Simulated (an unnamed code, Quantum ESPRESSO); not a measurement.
## W (Tungsten): heat capacity C_V against temperature, fitted and tested on a withheld row

System: W (Tungsten), 1 W in the cell, space group Im-3m. Cell as run: a = 2.756, b = 2.756, c = 2.756 Å, angles 109.5, 109.5, 109.5°, 1 atoms.

Method: DFT PBE, scalar-relativistic, plane waves, PseudoDojo norm-conserving pseudopotentials (Quantum ESPRESSO 7.5). Settings shared by all rows: cutoff 62 Ry, 16×16×16 k-mesh, Marzari-Vanderbilt occupations, smearing width 0.02 Ry, 4×4×4 q-mesh, acoustic sum rule “crystal”, DOS mesh 20×20×20. λ is 0.31 by Gaussian broadening on the dense mesh and 0.29 by the unnamed code's sums without a broadening; neither is converged in the meshes. These are harmonic frequencies at zero temperature: anharmonic shifts and linewidths and thermal expansion are left out. Spin-orbit coupling is left out, which can matter for the heavy elements here. The relaxation ran at 62 Ry, under the 74 Ry recommended for these files; the stress of so short a basis can leave the cell about one per cent too small. The cutoff lies under the value recommended for these files.

Harmonic thermodynamic functions per atom, summed over the density of states scaled to three modes an atom; melting is ignored.

Computed values, one withheld:

```
temperature (K)  heat capacity C_V (J/mol-atom/K)
              0                              0.00
             50                              6.29
            100                             16.48
            200                             22.34
            300                             23.74
            400                                 ?
            500                             24.50
            600                             24.64
            700                             24.72
            800                             24.77
            900                             24.81
           1000                             24.83
```

**Question.** Choose a law, fit it, and give the withheld heat capacity C_V (temperature = 400 K).

**Law.** At high temperature the harmonic heat capacity approaches 3R as C_V = 3R (1 − Θ²/20T² + b/T⁴), a parabola in 1/T², with Θ the second-moment Debye temperature. Only rows above 0.85 × 3R are used. In symbols, C_V = c0 + c1 w + c2 w², w = 10⁴/T², with heat capacity C_V in J/mol-atom/K.

**Fit.** Least squares on 8 rows gives c0 = 24.9452, c1 = -11.1876 and c2 = 3.0663.

```
temperature (K)         w  computed     fit  computed − fit
            200      0.25     22.34  22.340           0.000
            300   0.11111     23.74  23.740           0.000
            500      0.04     24.50  24.503          -0.003
            600  0.027778     24.64  24.637           0.003
            700  0.020408     24.72  24.718           0.002
            800  0.015625     24.77  24.771          -0.001
            900  0.012346     24.81  24.808           0.002
           1000      0.01     24.83  24.834          -0.004
```

The intercept, 24.95, stands against 3R = 24.94 J/(mol K). From the linear term, Θ = √(−20 × 10⁴ c1 / c0) = 299 K.

**Prediction.** At temperature = 400 K, w = 0.0625, so the law predicts 24.258 J/mol-atom/K. The computed value is 24.26 J/mol-atom/K, within one unit of its last digit of the prediction. The row lies between fitted rows, so this is an interpolation. The miss is of the size of the rounding of the printed values.

Wall times in the study that this comes from, which may hold more runs than are used here (PBE, W, 1 atom, k-mesh 16×16×16, cutoff 62 Ry, q-mesh 4×4×4), on shared hosts:

| program | run | hardware | wall time |
| --- | --- | --- | --- |
| Quantum ESPRESSO's ph.x | phonons by linear response | 8 MPI ranks of Intel Xeon at 2.70GHz | 28 min |
| Quantum ESPRESSO's matdyn.x | phonon density of states, Eliashberg function | 1 thread of Intel Xeon at 2.70GHz | 48 s |

Each time is that of one step. Some steps read the files of earlier runs, which need not all be listed here.

[Host names and launcher messages were left out of these logs when they were recorded.]

[Logs are printed without paths, hosts, clocks, repeated set-up lines and the standing remarks that a program may print on its own settings, such as how far it seeks lower states.]

[Hosts, paths, dates, database ids (printed as entryN), source tags and the programs' standing remarks are cut or masked in the printed files.]
